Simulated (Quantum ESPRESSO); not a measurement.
## ZnS: electronic free energy of the static lattice less the lowest against volume, fitted and tested on a withheld row

The database entry behind the starting cell differs from later determinations by our own check (about 0.1 % short), so it need not match the best structure at ambient conditions.

System: ZnS, 1 Zn and 1 S in the cell, space group F-43m. From the study “ZnS (F-43m): the optical phonon under strain”.

Method: DFT LDA, scalar-relativistic, plane waves, PseudoDojo norm-conserving pseudopotentials (Quantum ESPRESSO 7.5). Settings shared by all rows: cutoff 92 Ry, 12×12×12 k-mesh, fixed occupations, SCF threshold 1.00e-12 Ry.

Each row is one run; the cell is scaled evenly and the fractional positions agree within 0.0002.

The table, with one value held back (times on 4 MPI ranks of Arm Neoverse V1, shared host):

| volume (Å³/atom) | electronic free energy of the static lattice less the lowest (meV/atom) | time |
| --- | --- | --- |
| 17.468 | 19.92 | 22 s |
| 18.026 | ? | 24 s |
| 18.583 | 0.00 | 22 s |
| 19.141 | 4.19 | 23 s |
| 19.698 | 15.95 | 25 s |

What electronic free energy of the static lattice less the lowest should the row at volume = 18.026 Å³/atom hold? Fit a suitable law to the other rows.

**Law.** Energy against volume follows the Birch–Murnaghan form, which is a polynomial in the Eulerian strain: second order (which fixes B′ at 4), a parabola in t = (V/18.583)^(−2/3) − 1. In symbols, E = c0 + c1 t + c2 t², with electronic free energy of the static lattice less the lowest in meV/atom.

**Fit.** Least squares on 4 rows gives c0 = 0.019529, c1 = 4.7651 and c2 = 11105.8.

| volume (Å³/atom) | t | computed | fit | computed − fit |
| --- | --- | --- | --- | --- |
| 17.468 | 0.042114 | 19.92 | 19.917 | 0.003 |
| 18.583 | 0 | 0.00 | 0.020 | -0.020 |
| 19.141 | -0.01953 | 4.19 | 4.163 | 0.027 |
| 19.698 | -0.038102 | 15.95 | 15.961 | -0.011 |

The slope vanishes at t = -2.15e-4, so the minimum lies at V = 18.583 × (1 + t)^(−3/2) = 18.59 Å³/atom. There B = V d²E/dV² = (4/9)(1 + t)² (d²E/dt²) / V = 85 GPa.

**Prediction.** At volume = 18.026 Å³/atom, t = 0.020495, so the law predicts 4.782 meV/atom. The computed value is 4.71 meV/atom, 0.072 below the prediction. The row lies between fitted rows, so this is an interpolation.

[Hosts, paths, dates, database ids (printed as entryN), source tags and the programs' standing remarks are cut or masked in the printed files.]
